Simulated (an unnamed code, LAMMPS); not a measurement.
## How settings change the result for aqueous H3O+ and Cl-, 1.7 mol of acid per kg of water at 280 K (208 atoms)

One fixed geometry of aqueous H3O+ and Cl-, 1.7 mol of acid per kg of water at 280 K (208 atoms) is solved on a ladder of settings. A setting counts as converged where the r.m.s. difference of forces stays under 1 % of the r.m.s. force.

Main program and level: unnamed code; Kohn-Sham DFT, PBE+D3(BJ), PAW (set soft_2), plane waves.

### Step 1. Set-up

The cell holds 208 atoms: 68 O, 138 H and 2 Cl. Cell: a = 12.799 Å, b = 12.799 Å, c = 12.799 Å, α = 90.0°, β = 90.0°, γ = 90.0°. 66 H2O, 2 H3O+, 2 Cl- placed at random, at 1.03 g/cm³; overlaps pushed apart, then 10 ps at 420 K with Joung-Cheatham ions (J. Phys. Chem. B 112, 9020 (2008)); MMFF94 bonds, angles, torsions, charges and radii (Halgren, J. Comput. Chem. 17, 490 (1996)) in harmonic and 12-6 forms; SPC/E water (Berendsen, Grigera and Straatsma, J. Phys. Chem. 91, 6269 (1987)). Snapshot after 20 ps at 280 K and fixed volume.

What the set-up can't give: The network of contacts between molecules at the start is that of the classical potential that made the cell, and needn't be the one that DFT or experiment would give. The density was typed from a rule of thumb and may lie off the real one at this temperature. Only the Γ point is sampled in the main run, in a cell whose shortest periodic width is 13 Å.

### Step 2. Making the structure

A classical potential makes the cell.

This step: classical MD, Joung-Cheatham ions (J. Phys. Chem. B 112, 9020 (2008)); MMFF94 bonds, angles, torsions, charges and radii (Halgren, J. Comput. Chem. 17, 490 (1996)) in harmonic and 12-6 forms; SPC/E water (Berendsen, Grigera and Straatsma, J. Phys. Chem. 91, 6269 (1987)) (LAMMPS 22 Jul 2025 - Update 4).

in.lmp reads:

```
# aqueous H3O+ and Cl-, 1.7 mol of salt per kg of water
units real
atom_style full
boundary p p p
bond_style harmonic
angle_style harmonic
dihedral_style opls
improper_style harmonic
special_bonds lj 0 0 0.5 coul 0 0 0.75
read_data data.lmp
neigh_modify delay 0 every 1 check yes one 4000
comm_modify cutoff 12.0
timestep 0.5
thermo_style custom step time temp pe press density
thermo_modify norm yes
# push overlapping molecules apart
pair_style soft 2.6
pair_coeff * * 0.0
variable a equal ramp(1,60)
fix ad all adapt 1 pair soft a * * v_a
velocity all create 420 785811 mom yes dist gaussian
fix lim all nve/limit 0.03
fix lan all langevin 420 420 50 785812 zero yes
thermo 1000
run 3000 post no
unfix ad
pair_style lj/cut/coul/long 9.0
pair_modify mix arithmetic tail yes
pair_coeff 1 1 0.0763 3.3270   # O
pair_coeff 2 2 0.0100 1.2000   # H
pair_coeff 3 3 0.1553 3.1660   # O
pair_coeff 4 4 0.0000 1.0000   # H
pair_coeff 5 5 0.0128 4.8305   # Cl
kspace_style pppm 1.0e-4
# [... 18 lines left out ...]
compute msd all msd com yes
thermo 5000
fix md all nvt temp 280 280 100
run 20000 post no
print "== T280: mean square displacement over the hold $(c_msd[4]:%.2f) A^2"
unfix md
uncompute msd
write_dump all custom T280.dump id type xs ys zs modify sort id
```

Started as:

```
> lmp -in in.lmp -log none -nocite
```

Numbers of over 12 decimals in the logs are rounded to 6 here.

The log of the run:

```text
LAMMPS (22 Jul 2025 - Update 4)
Reading data file ...
  orthogonal box = (0 0 0) to (12.79881 12.79881 12.79881)
  208 atoms
  orthogonal box = (0 0 0) to (12.79881 12.79881 12.79881)
  138 bonds
  72 angles
   Step          Time           Temp          PotEng         Press         Density
         0   0              420            0.2119845      9633.7571      1.0280011
      1000   500            418.76449      0.8066315      31315.445      1.0280011
      2000   1000           373.67395      0.87356369     42063.767      1.0280011
      3000   1500           394.6282       0.74835508     41973.926      1.0280011
PPPM initialization ...
  G vector (1/distance) = 0.30101051
  grid = 8 8 8
  estimated relative force accuracy = 7.051958e-05
   Step          Time           Temp          PotEng         Press         Density
      3000   1500           394.6282       0.15627558     45204.751      1.0280011
      3100   1550           394.6282      -5.5171255     -5750.1573      1.0280011
      3200   1600           394.6282      -5.8530951     -196.50699      1.0280011
      3300   1650           394.6282      -5.9905827     -33.751462      1.0280011
Minimization stats:
  Stopping criterion = max iterations
  Energy initial, next-to-last, final =
      0.15627557781578  -5.98992499924933  -5.99058267017814
  Force two-norm initial, final = 854.43642 15.073489
  Iterations, force evaluations = 300 596
   Step          Time           Temp          PotEng         Press         Density
         0   0              420           -5.9905827      307.58289      1.0280011
      1000   500            385.07041     -4.5542126      11611.127      1.0280011
      2000   1000           396.92533     -4.7746607      8648.3995      1.0280011
   Step          Time           Temp          PotEng         Press         Density
      2000   1000           582.72017     -5.2395415     -12614.47       1.0280011
[... 5 lines left out ...]
   Step          Time           Temp          PotEng         Press         Density
[... 4 lines left out ...]
   Step          Time           Temp          PotEng         Press         Density
[... 2 lines left out ...]
     25000   24000          278.26934     -5.3539497      586.61673      1.0280011
     30000   29000          261.7717      -5.2760187      1075.7366      1.0280011
     35000   34000          313.86353     -5.391312      -154.77219      1.0280011
     37000   36000          314.31016     -5.3669319     -1574.9499      1.0280011
== T280: mean square displacement over the hold 23.97 A^2
```

The input also reads data.lmp (atoms, bonds and types; not printed here).

### Step 3. Plane-wave single point

The first run fixes the reference, at a cutoff of 420 eV.

input.yaml reads:

```yaml
crystal:
  lattice:
    - [12.79881, 0.0, 0.0]
    - [0.0, 12.79881, 0.0]
    - [0.0, 0.0, 12.79881]
  atoms:
    - { symbol: O, position: [0.64409, 0.58335, 0.67499] }
    - { symbol: H, position: [0.6434, 0.53565, 0.61052] }
    - { symbol: H, position: [0.63902, 0.53843, 0.7355] }
    - { symbol: H, position: [0.71277, 0.62008, 0.68548] }
    - { symbol: O, position: [0.95134, 0.24135, 0.88381] }
    - { symbol: H, position: [0.9184, 0.29493, 0.83852] }
    - { symbol: H, position: [0.94946, 0.26057, 0.96044] }
    - { symbol: H, position: [0.90639, 0.1745, 0.87546] }
    - { symbol: O, position: [0.99211, 0.81821, 0.61632] }
    - { symbol: H, position: [0.91906, 0.7975, 0.59787] }
    - { symbol: H, position: [0.04127, 0.79174, 0.56167] }
    - { symbol: O, position: [0.64199, 0.98449, 0.46808] }
    - { symbol: H, position: [0.57054, 0.95467, 0.45755] }
    - { symbol: H, position: [0.69384, 0.94302, 0.4269] }
    - { symbol: O, position: [0.13836, 0.39688, 0.92176] }
    - { symbol: H, position: [0.11831, 0.41528, 0.995] }
    - { symbol: H, position: [0.18197, 0.45423, 0.89151] }
    - { symbol: O, position: [0.47532, 0.45391, 0.17842] }
    - { symbol: H, position: [0.43913, 0.49758, 0.23216] }
    - { symbol: H, position: [0.4958, 0.38544, 0.20999] }
    - { symbol: O, position: [0.88171, 0.48457, 0.20387] }
    - { symbol: H, position: [0.83317, 0.42405, 0.19457] }
    - { symbol: H, position: [0.84763, 0.54962, 0.1772] }
    - { symbol: O, position: [0.79154, 0.78159, 0.54686] }
    - { symbol: H, position: [0.76491, 0.80124, 0.47608] }
    - { symbol: H, position: [0.74159, 0.80679, 0.60139] }
    - { symbol: O, position: [0.25804, 0.81762, 0.88626] }
    - { symbol: H, position: [0.32279, 0.86052, 0.87782] }
    - { symbol: H, position: [0.27553, 0.74201, 0.87715] }
    - { symbol: O, position: [0.88952, 0.09618, 0.1636] }
    - { symbol: H, position: [0.88589, 0.08196, 0.24035] }
    - { symbol: H, position: [0.8182, 0.11379, 0.13698] }
    [... 170 atom lines left out ...]
    - { symbol: H, position: [0.27445, 0.15714, 0.26665] }
    - { symbol: O, position: [0.61079, 0.08609, 0.27515] }
    - { symbol: H, position: [0.64989, 0.08335, 0.34274] }
    - { symbol: H, position: [0.61468, 0.01644, 0.23996] }
    - { symbol: Cl, position: [0.18118, 0.25767, 0.37439] }
    - { symbol: Cl, position: [0.72151, 0.90712, 0.95716] }
kpoints:
  mp_grid: { grid: [1, 1, 1] }
hamiltonian:
  xc: pbe
  dispersion: d3bj
scf:
  occupations: { method: fixed }
output:
  forces: true
  stress: true
  populations: true
  dos:
    method: { smearing: { sigma: 0.15 } }
    de: 0.1
    projected: { site_lists: { Cl: [Cl], H: [H], O: [O] } }
  eigenvalues: true
  write_density: true
  write_potential: true
  volumetric_format: npy
  elf: true
```

Started as:

```
> dft run input.yaml --threads 4 --pin off --max-ram 15872MiB --backend cpu --events-out ev --progress --plain --runs-dir out
```

The log of the run:

```text
Engine: dft, x86_64-unknown-linux-gnu
Pseudopotentials: kind: paw
Pseudopotential: O, paw, valence charge 6, recommended cutoff 420 eV (normal), O.paw
Pseudopotential: H, paw, valence charge 1, recommended cutoff 420 eV (normal), H.paw
Pseudopotential: Cl, paw, valence charge 7, recommended cutoff 420 eV (normal), Cl.paw
[... 5 lines on functional and potentials left out ...]
Crystal: 208 atoms, lattice volume = 2096.567 Å³
Basis set: ecut = 420 eV, 40843 PW (Γ), exchange–correlation on 180×180×180 points (8 copies of the dense FFT grid, shifted against one another)
Bands: 488, of which v1, the nominal top of the filled ones, is band 280 counted from 1 (279 counted from 0)
Symmetry: 1 space group operations
Space group: P1 (ITA 1), of the structure as read, at distance tolerance 1.3e-4 Å
k-points: 1
[... 7 lines on functional and potentials left out ...]
Initial density: superposition of atomic densities (neutral atoms: chi_scale 0, normalization atom), corrected by the library's trained network
Initial wavefunctions: pseudopotential atomic-orbital guess
Functional: x = pbe(κ = 0.804, μ = 0.219515), c = pbe(β = 0.066725)
SCF iter   1: F=—  HF=-42972.357272 eV  |F-HF|=—  |Δ(HF+E_count)|=         —  Δρ=2.81e-3  dr2=2.11e-1  ethr=1.77e-3  ⟨swp⟩=4.0  Hψ=1752  notcnv=0  defer=205
preconditioner: auto → Resta (q_TF=auto, 2.189 Å⁻¹)  ε∞=2.2  [insulator: Δε(μ)=4.151 eV  Ē_g=17.688 eV  n_scr=364 (ndim 8)  ℏωp=19.2 eV  f_vac=0.264  ε∞_Penn≈2.2]
SCF iter   2: F=—  HF=-42972.244712 eV  |F-HF|=—  |Δ(HF+E_count)|=   1.13e-1  Δρ=1.42e-3  dr2=4.74e-2  ethr=3.77e-5  ⟨swp⟩=2.0  Hψ=774  notcnv=0  defer=206
SCF iter   3: F=—  HF=-42972.202359 eV  |F-HF|=—  |Δ(HF+E_count)|=   4.24e-2  Δρ=6.44e-4  dr2=1.19e-2  ethr=8.47e-6  ⟨swp⟩=3.0  Hψ=571  notcnv=0  defer=206
SCF iter   4: F=—  HF=-42972.198239 eV  |F-HF|=—  |Δ(HF+E_count)|=   4.12e-3  Δρ=1.89e-4  dr2=8.29e-4  ethr=2.13e-6  ⟨swp⟩=3.0  Hψ=570  notcnv=0  defer=206
SCF iter   5: F=—  HF=-42972.198254 eV  |F-HF|=—  |Δ(HF+E_count)|=   1.55e-5  Δρ=8.73e-5  dr2=1.31e-4  ethr=1.48e-7  ⟨swp⟩=2.0  Hψ=569  notcnv=0  defer=206
SCF iter   6: F=—  HF=-42972.198249 eV  |F-HF|=—  |Δ(HF+E_count)|=   5.92e-6  Δρ=3.14e-5  dr2=1.55e-5  ethr=2.33e-8  ⟨swp⟩=2.0  Hψ=567  notcnv=0  defer=201
SCF iter   7: F=—  HF=-42972.198418 eV  |F-HF|=—  |Δ(HF+E_count)|=   1.69e-4  Δρ=7.62e-6  dr2=1.10e-6  ethr=2.76e-9  ⟨swp⟩=2.0  Hψ=768  notcnv=0  defer=201
SCF iter   8: F=—  HF=-42972.198418 eV  |F-HF|=—  |Δ(HF+E_count)|=   7.71e-7  Δρ=3.93e-6  dr2=2.60e-7  ethr=1.96e-10  ⟨swp⟩=2.0  Hψ=567  notcnv=0  defer=201
SCF iter   9: F=-42972.198418 eV  HF=-42972.198418 eV  |F-HF|=9.02e-10  |Δ(HF+E_count)|=   5.64e-9  Δρ=1.02e-6  dr2=1.89e-8  ethr=1.79e-11  ⟨swp⟩=20.0  Hψ=4779  notcnv=0
SCF 1 converged in 9 iterations: F = -42972.198418 eV  dr2 = 1.89e-8
  greatest PAW one-centre occupation: 0.907 electrons in one spin orbital (limit 2), on the Cl atom at site 207 (counted from 0), in its partial waves of l = 0
WARN: The input density's exchange-correlation potential varies sharply where the density is thin. Do not read a vacuum level from v_tot or v_xc, or from such a field of the output density. On a cell that repeats whose density bears no net charge and no dipole along the vacuum's axis use v_es (v_loc + v_h of the components); [...]
SCF converged after 9 iterations
Free energy (F): -42972.198418 eV
Harris-Foulkes:  -42972.198418 eV  (|F-HF|=9.02e-10)
Internal energy: -42972.198418 eV  (E = F + TS)
E sigma→0 (E₀):  -42972.198418 eV
Fermi energy:    -2.012834 eV
--- Per-component energies (eV) ---
  E_band       = -5349.424255
  E_kinetic    = 14069.353530
  E_local      = -44033.048292  (includes V_loc(G=0)·N_el)
  E_nonlocal   = 3558.053019
  E_hartree    = 15879.354228
  E_xc         = -6398.986433
  E_vxc        = -8148.256293  (∫ρ·V_xc dr)
  E_paw        = -12176.809500  (= ΣΔE_a)
  E_vpaw       = -2554.243799  (= ΣTr[D̂ρ^β])
  E_aug_tail   = 0.011188  (compensation charges beyond the density's cutoff)
  E_ewald      = -13862.785967
  E_disp       = -7.340191  (pairwise vdW)
  E_smearing   = -0.000000  (= −TS)
  E_closure    = 0.000000  (closes the sum)
  Σ components = -42972.198418   (vs F -42972.198418, Δ=0.00e0)
--- Forces (eV/Å), atoms counted from 1 ---
  atom   1  O     -0.29800081     1.19191401    -1.33245412
  atom   2  H      0.56371554     0.27841269     0.40994723
  atom   3  H     -0.21662381    -1.74632281     1.52443476
  atom   4  H      0.43618926    -0.48946354    -0.47088491
  atom   5  O     -0.06065768    -1.47517347     0.40929879
  atom   6  H     -0.68680553     1.09074569    -0.68229077
  atom   7  H      0.55032535     0.34208183     0.08455222
  atom   8  H     -0.14785003     0.60076244    -0.25370290
  atom   9  O     -0.23870326     0.35735070     0.04632041
  atom  10  H      0.36227394    -0.02265706    -0.16703754
  atom  11  H     -0.48494539    -0.04802849     0.32927876
  atom  12  O     -0.07176745    -0.01951143    -0.40842807
  atom  13  H      0.83358423    -0.08682336     0.10828680
  atom  14  H     -0.56214496    -0.02541527     0.31398621
[...]
atom 207  Cl     0.12056040    -0.04953247    -0.31909885
  atom 208  Cl     0.14548144    -0.22492584     0.32677698
  max |Σ_I F_I| component: 2.44e-5 eV/Å
--- Stress (GPa, compression-positive) ---
       -2.565385      -0.133317      -0.008435
       -0.133317      -2.785063      -0.001146
       -0.008435      -0.001146      -2.497084
  P = ⅓ Tr σ = -2.6158 GPa (-26.158 kbar)
--- Band table (eV) ---
  k-point 0: bands = ["-23.6295", "-23.3209", "-22.2814", "-21.9371", [... 472 levels ...], "10.9824", "11.0185", "11.0506", "11.0606", "11.0780", "11.1357", "11.1489", "11.1943", "11.2236", "11.2370", "11.2551", "11.3096"]
--- Löwdin populations: 208 sites ---
  site symbol       q [e]
     0      O      6.4875
     1      H      0.5685
     2      H      0.5743
[...]
207     Cl      7.4742
  spilling = 0.010829 (of n_electrons = 560.000000)
```

Run time: 31 s. Hardware: 4 threads of Intel Xeon 6975P-C (Granite Rapids), shared host; peak memory 3 GiB.

The program notes that the exchange-correlation potential is rough where the density is thin.

Numbers from this run:

```
free energy                                      : -42972.1984 eV
free energy per atom                             : -206.5971 eV/atom
SCF cycles                                       : 9
pressure                                         : -2.616 GPa
r.m.s. force component                           : 0.5215 eV/Å
longest force                                    : 2.328 eV/Å
Fermi energy                                     : -2.013 eV
gap (highest filled to lowest empty level) : 3.933 eV
spilling of the projection                       : 0.01083
```

The r.m.s. force component of 0.52 eV/Å and the pressure of -2.6 GPa set the scale for the differences below.

### Step 4. K-mesh 2×2×2

A denser mesh tests the sampling of the Brillouin zone.

input.yaml, the sections that differ from step 3:

```yaml
kpoints:
  mp_grid: { grid: [2, 2, 2] }
output:
  forces: true
  stress: true
  populations: true
  dos:
    method: { smearing: { sigma: 0.08 } }
    de: 0.1
    projected: { site_lists: { Cl: [Cl], H: [H], O: [O] } }
  eigenvalues: true
# crystal, hamiltonian, scf: as in step 3
```

The log of the run:

```text
[...]
Crystal: 208 atoms, lattice volume = 2096.567 Å³
Basis set: ecut = 420 eV, 40843 PW (Γ), exchange–correlation on 180×180×180 points (8 copies of the dense FFT grid, shifted against one another)
Bands: 488, of which v1, the nominal top of the filled ones, is band 280 counted from 1 (279 counted from 0)
Symmetry: 1 space group operations
[...]
k-points: 8
[...]
SCF iter   1: F=—  HF=-42972.404568 eV  |F-HF|=—  |Δ(HF+E_count)|=         —  Δρ=2.81e-3  dr2=2.11e-1  ethr=1.77e-3  ⟨swp⟩=4.0  Hψ=13886  notcnv=0  defer=1636
[...]
SCF iter   8: F=—  HF=-42972.245405 eV  |F-HF|=—  |Δ(HF+E_count)|=   7.71e-7  Δρ=3.95e-6  dr2=2.63e-7  ethr=2.01e-10  ⟨swp⟩=2.0  Hψ=4525  notcnv=0  defer=1622
SCF iter   9: F=-42972.245405 eV  HF=-42972.245405 eV  |F-HF|=9.75e-10  |Δ(HF+E_count)|=   8.89e-9  Δρ=1.03e-6  dr2=1.92e-8  ethr=1.79e-11  ⟨swp⟩=15.4  Hψ=28641  notcnv=0
SCF 1 converged in 9 iterations: F = -42972.245405 eV  dr2 = 1.92e-8
[...]
SCF converged after 9 iterations
Free energy (F): -42972.245405 eV
[...]
Internal energy: -42972.245405 eV  (E = F + TS)
E sigma→0 (E₀):  -42972.245405 eV
Fermi energy:    -2.011219 eV
[...]
Σ components = -42972.245405   (vs F -42972.245405, Δ=0.00e0)
--- Forces (eV/Å), atoms counted from 1 ---
  atom   1  O     -0.29808977     1.19182636    -1.33245388
  atom   2  H      0.56371064     0.27846455     0.40980437
  atom   3  H     -0.21667928    -1.74632731     1.52458096
  atom   4  H      0.43634292    -0.48936202    -0.47073410
[...]
atom 208  Cl     0.14319427    -0.22606237     0.32627920
  max |Σ_I F_I| component: 2.28e-5 eV/Å
--- Stress (GPa, compression-positive) ---
       -2.564815      -0.132347      -0.008379
       -0.132347      -2.784824      -0.000915
       -0.008379      -0.000915      -2.496499
  P = ⅓ Tr σ = -2.6154 GPa (-26.154 kbar)
--- Band table (eV; the first three rows and the last of 8) ---
[...]
--- Löwdin populations: 208 sites ---
  site symbol       q [e]
     0      O      6.4874
     1      H      0.5685
     2      H      0.5743
[...]
207     Cl      7.4739
  spilling = 0.010830 (of n_electrons = 560.000000)
```

It took 4.4 min on 4 threads; peak memory 12 GiB.

The program notes that it cut back its work space to fit the memory limit.

Forces differ from the reference by 0.39 meV/Å r.m.s., 0.074 % of their size, well within a tolerance of 1 %; the energy by -0.23 meV/atom. It took 4.4 min and 9 cycles; the reference's time can't be set against it, since the two runs asked for unlike analyses.

[end of part 1 of 4]

[Logs are printed without paths, hosts, clocks, repeated set-up lines and the standing remarks that a program may print on its own settings, such as how far it seeks lower states.]

[Hosts, paths, dates, database ids (printed as entryN), source tags and the programs' standing remarks are cut or masked in the printed files.]

[The MMFF94 radii named for the starting cell were scaled by 0.96; in molecules described by MMFF94, hydrogen bound to N, O or S took a small fixed 12-6 site in their place.]
